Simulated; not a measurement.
# TiSe2 (model structure) sheet: optical absorption

A sheet has no bulk dielectric constant, so the results for TiSe2 (model structure) are given per area. The cell was made here by substitution or stacking, whether or not such a phase is known.

Main program and level: unnamed code; DFT, PBE, plane-wave PAW, default files, scalar-relativistic, independent-particle optical response without local fields.

Most raw output is cut from this account.

## Step 1: Set-up

The cell holds 3 atoms: 2 Se and 1 Ti. Its edges and angles: a = 3.674 Å, b = 3.674 Å, c = 29.820 Å, α = 90.0°, β = 90.0°, γ = 60.0°. All S replaced by Se in a single layer of TiS2. Vacuum lies along c. The height across the vacuum is the one that the program set for its solve, not the one typed.

## Step 2: Relaxation

The structure was built or cut out here, so it is relaxed before any spectrum is computed.

This step: DFT, PBE, plane-wave PAW, default files, scalar-relativistic, relaxation.

Contents of input.yaml:

```yaml
crystal:
  lattice:
    - [3.67440297, 0.0, 0.0]
    - [1.83734169, 3.18204537, 0.0]
    - [0.0, 0.0, 18.80506101]
  atoms:
    - { symbol: Se, position: [0.33278501, 0.33278501, 0.58002512] }
    - { symbol: Se, position: [0.66604039, 0.66604039, 0.41997488] }
    - { symbol: Ti, position: [0.0, 0.0, 0.50009114] }
  periodic: [true, true, false]
kpoints:
  mp_grid: { grid: [8, 8, 1] }
scf:
  occupations: { method: fermi_dirac, width: 0.05 }
hamiltonian:
  xc: pbe
  pseudopotentials: { kind: paw }
output:
  forces: true
  stress: true
relax:
  f_tol: 0.02
  max_steps: 50
  cell: {}
```

Command:

```
$ dft run input.yaml --threads 4 --pin off --max-ram 8192MiB --backend cpu --events-out ev --progress --plain --runs-dir out
```

Wall time 13 s (4 threads of Intel Xeon 6975P-C (Granite Rapids), shared host); peak memory 0.76 GiB; 49 s of CPU time.

With the open boundary the program solves in a cell lengthened to 29.8 Å along the normal; volumes below are of that cell.

Step by step:

```csv
step,energy less that of the first step (eV),largest force component (eV/Å),volume (Å³)
1,0.0000,0.1094,348.65
2,-0.0731,0.1044,327.94
3,-0.0700,0.2740,322.85
4,-0.0762,0.0106,325.43
5,-0.0767,0.0029,323.57
6*,-0.0763,0.0027,323.57
```

Relaxation steps marked * repeat the geometry before them on a plane-wave basis chosen anew for their cell, so energy and pressure can jump there. Relaxation step 3 was tried and not accepted.

Forces are held to the 2 operations that the run works with; a distortion that breaks them can't arise in this run.

```csv
cell as run,before,after,change
a (Å),3.674,3.540,-3.7 %
b (Å),3.674,3.540,-3.7 %
```

The atoms that moved most (Å, along periodic axes as changes of fractional coordinates times the final cell, across vacuum about the mean position):

```
atom     dx     dy      dz  length
 Se1  0.001  0.000   0.044   0.044
 Se2  0.001  0.001  -0.043   0.043
```

The relaxed structure:

```xyz
3
Lattice="3.5397 -0.0001 0.0000 1.7699 3.0654 0.0000 0.0000 0.0000 29.8195" Properties=species:S:1:pos:R:3
Se    1.7678    1.0206   10.9516
Se    3.5376    2.0423    7.8546
Ti   -0.0020   -0.0012    9.4031
```

The relaxation ends with a largest force component of 0.0027 eV/Å.

## Step 3: Ground state and bands

First the ground state: is it a metal or has it a gap?

This step: DFT, PBE, plane-wave PAW, default files, scalar-relativistic, ground state.

The cell differs from the one that the last finished run ended in (c 29.820 → 18.100 Å).

Contents of input.yaml:

```yaml
crystal:
  lattice:
    - [3.539703269, -8.87411e-05, 0.0]
    - [1.7699098497, 3.0654393428, 0.0]
    - [0.0, 0.0, 18.1]
  atoms:
    - { symbol: Se, position: [0.3329384379, 0.3329384379, 0.5855519987] }
    - { symbol: Se, position: [0.6662673709, 0.6662673709, 0.4144480013] }
    - { symbol: Ti, position: [-0.0003804089, -0.0003804089, 0.5000005847] }
kpoints:
  mp_grid: { grid: [9, 9, 1] }
  band_path:
    path:
      - [0.0, 0.0, 0.0]
      - [0.0, -0.5, 0.0]
      - [0.33333333, -0.33333333, 0.0]
      - [0.0, 0.0, 0.0]
    npoints: 20
scf:
  occupations: { method: fermi_dirac, width: 0.05 }
  n_extra_bands: 7
hamiltonian:
  xc: pbe
  pseudopotentials: { kind: paw }
output:
  forces: true
  stress: true
  populations: true
  write_bands: true
```

Run time: 3 s. Hardware: 4 threads; peak memory 0.66 GiB; 11 s of CPU time.

Read-outs, printed or worked out from the files:

| Property | Result |
| --- | --- |
| free energy | -13441.1942 eV |
| Fermi energy | -0.4296 eV |
| electrons | 44 |
| symmetry operations | 2 |
| gap on the path | 0 eV |

There are states at the Fermi level within the smearing, so the occupations stay smeared and the carriers get a Drude term. The cell is left with forces up to 0.01 eV/Å after its relaxation.

The electronic bands at the labelled points (eV, zero at the Fermi level; # counts the bands kept):

```
  point     #3     #4     #5     #6    #7    #8    #9   #10
      Γ  -2.13  -1.35   0.50   0.50  0.52  0.52  0.86  3.52
halfway  -2.65  -2.06  -0.99  -0.82  0.33  1.47  1.56  2.60
      M  -2.60  -2.25  -1.83  -1.02  0.02  1.38  1.75  3.40
halfway  -2.67  -2.49  -2.15  -1.92  0.73  1.46  1.63  2.81
      K  -3.86  -2.60  -2.21  -2.21  1.16  1.47  1.47  2.93
halfway  -2.92  -2.08  -1.72  -0.98  0.72  1.26  1.69  2.60
      Γ  -2.13  -1.35   0.50   0.50  0.52  0.52  0.86  3.52
```

## Step 4: Spectrum

With the density converged, the vertical transitions are summed over the zone.

This step: DFT, PBE, plane-wave PAW, default files, scalar-relativistic, independent-particle optical response without local fields.

input.yaml, the sections that differ from step 3:

```yaml
kpoints:
  mp_grid: { grid: [11, 11, 1] }
scf:
  occupations: { method: fermi_dirac, width: 0.05 }
output:
  optics:
    e_range: [0, 12]
    de: 0.05
    sigma: 0.1
    drude_damping: 0.03
    nscf_kmesh: { grid: [21, 21, 1] }
    bands: { spectra_wanted_up_to: 12 }
# crystal, hamiltonian: as in step 3
```

The job ended after 48 s (4 threads; peak memory 2.4 GiB).

Read-outs, printed or worked out from the files:

| Property | Result |
| --- | --- |
| strongest absorbance peak | 1.172 eV |
| peak absorbance | 18.59 % |
| bands summed | 58 |
| spectra valid up to | 17.80 eV |
| program's estimate of the k-sum error in Im epsilon | 0.17 % |
| electrons in the f-sum | 18.93 |

The absorbance of the free sheet, E ∥ x or y has structure finer than the step of the table below, so its rows give means over 0.5 eV, whole bins alone (the curve runs from 0.3 to 12 eV). Peaks (eV: height): 1.15: 18.3, 3.55: 17.6, 4.70: 13.3, 5.30: 10.1, 7.45: 8.49, 9.50: 15.8, 11.85: 10.8.

Absorbance of the free sheet, E ∥ x or y against photon energy; means over each step:

photon energy (eV), absorbance of the free sheet, E ∥ x or y (%) and a bar from the least value:
```
      1.0       10.6 ####################
      1.5        7.3 ############
      2.0        3.1 #
      2.5        5.6 #######
      3.0        6.2 #########
      3.5       14.1 ##############################
      4.0       11.9 ########################
      4.5       12.2 #########################
      5.0        9.3 #################
      5.5        6.9 ###########
      6.0        4.2 ####
      6.5        2.8 
      7.0        4.3 ####
      7.5        7.6 ############
      8.0        8.5 ###############
      8.5        9.8 ##################
      9.0       12.0 ########################
      9.5       14.3 ##############################
     10.0       13.0 ###########################
     10.5       11.0 #####################
     11.0        9.8 ##################
     11.5        8.4 ###############
```

The Im polarisability per area, E ∥ x or y has structure finer than the step of the table below, so its rows give means over 0.25 eV, whole bins alone (the curve runs from 0.3 to 12 eV). Peaks (eV: height): 1.150: 31.1, 3.550: 9.57.

Im polarisability per area, E ∥ x or y against photon energy; means over each step:

```csv
photon energy (eV),"Im polarisability per area, E ∥ x or y (Å)"
0.50,4.28
0.75,9.56
1.00,17.2
1.25,22.7
1.50,7.33
1.75,3.53
2.00,2.40
2.25,2.56
2.50,4.14
2.75,3.44
3.00,3.10
3.25,4.78
3.50,8.33
3.75,7.30
4.00,5.07
4.25,4.94
4.50,4.78
4.75,4.58
5.00,2.99
5.25,3.03
5.50,2.00
5.75,1.35
6.00,1.06
6.25,1.12
6.50,0.596
6.75,0.696
7.00,0.965
7.25,1.55
7.50,1.84
7.75,1.40
8.00,1.94
8.25,2.01
8.50,1.95
8.75,2.26
9.00,2.44
9.25,2.42
9.50,2.98
9.75,2.52
10.00,2.30
10.25,2.30
10.50,1.81
10.75,1.61
11.00,1.56
11.25,1.48
11.50,1.20
11.75,1.39
```

Re polarisability per area, E ∥ x or y against photon energy:

```
photon energy (eV)  Re polarisability per area, E ∥ x or y (Å)
              0.50                                        1.46
              0.75                                        9.33
              1.00                                        15.8
              1.25                                       -9.75
              1.50                                       -7.14
              1.75                                       -3.06
              2.00                                      -0.311
              2.25                                        1.79
              2.50                                        1.81
              2.75                                        1.60
              3.00                                        3.11
              3.25                                        3.79
              3.50                                        3.73
              3.75                                       -1.35
              4.00                                      -0.872
              4.25                                      -0.785
              4.50                                       -1.26
              4.75                                       -2.44
              5.00                                       -2.43
              5.25                                       -1.59
              5.50                                       -2.35
              5.75                                       -1.68
              6.00                                       -1.34
              6.25                                       -1.06
              6.50                                      -0.564
              6.75                                      0.0964
              7.00                                       0.479
              7.25                                       0.878
              7.50                                       0.159
              7.75                                       0.337
              8.00                                       0.590
              8.25                                       0.275
              8.50                                       0.363
              8.75                                       0.431
              9.00                                       0.147
              9.25                                      0.0773
              9.50                                      -0.336
              9.75                                      -0.908
             10.00                                      -0.900
             10.25                                       -1.24
             10.50                                       -1.30
             10.75                                       -1.14
             11.00                                       -1.10
             11.25                                       -1.19
             11.50                                       -1.18
             11.75                                      -0.731
             12.00                                       -1.21
```

## Step 5: Outcome

```json
{"gap on the path": "0 eV", "strongest absorbance peak": "1.17 eV", "peak absorbance": "18.6 %"}
```

What this shows: At this level (PBE, independent particles) the TiSe2 sheet is metallic or nearly so and absorbs 3.2 % of green light at normal incidence. In the base run the highest peak of the absorbance, the carriers’ rise at the lowest energies apart, is 18.6 % of normally incident light, at 1.17 eV (E ∥ x, up to 12 eV). The carriers' damping of 0.03 eV is typed, not computed; it shapes the response at the lowest energies. The run has no spin polarisation; magnetic order or correlation, untested here, could change the spectrum. In the base run the cell is 18.1 Å high, and the in-plane polarisability is (ε − 1) times that height over 4π; a run in another cell uses its own height. The Fermi-Dirac width of 0.05 eV acts as an electron temperature of 580 K in the carriers' term.

[Logs are printed without paths, hosts, clocks, repeated set-up lines and the standing remarks that a program may print on its own settings, such as how far it seeks lower states.]

[Hosts, paths, dates, database ids (printed as entryN), source tags and the programs' standing remarks are cut or masked in the printed files.]
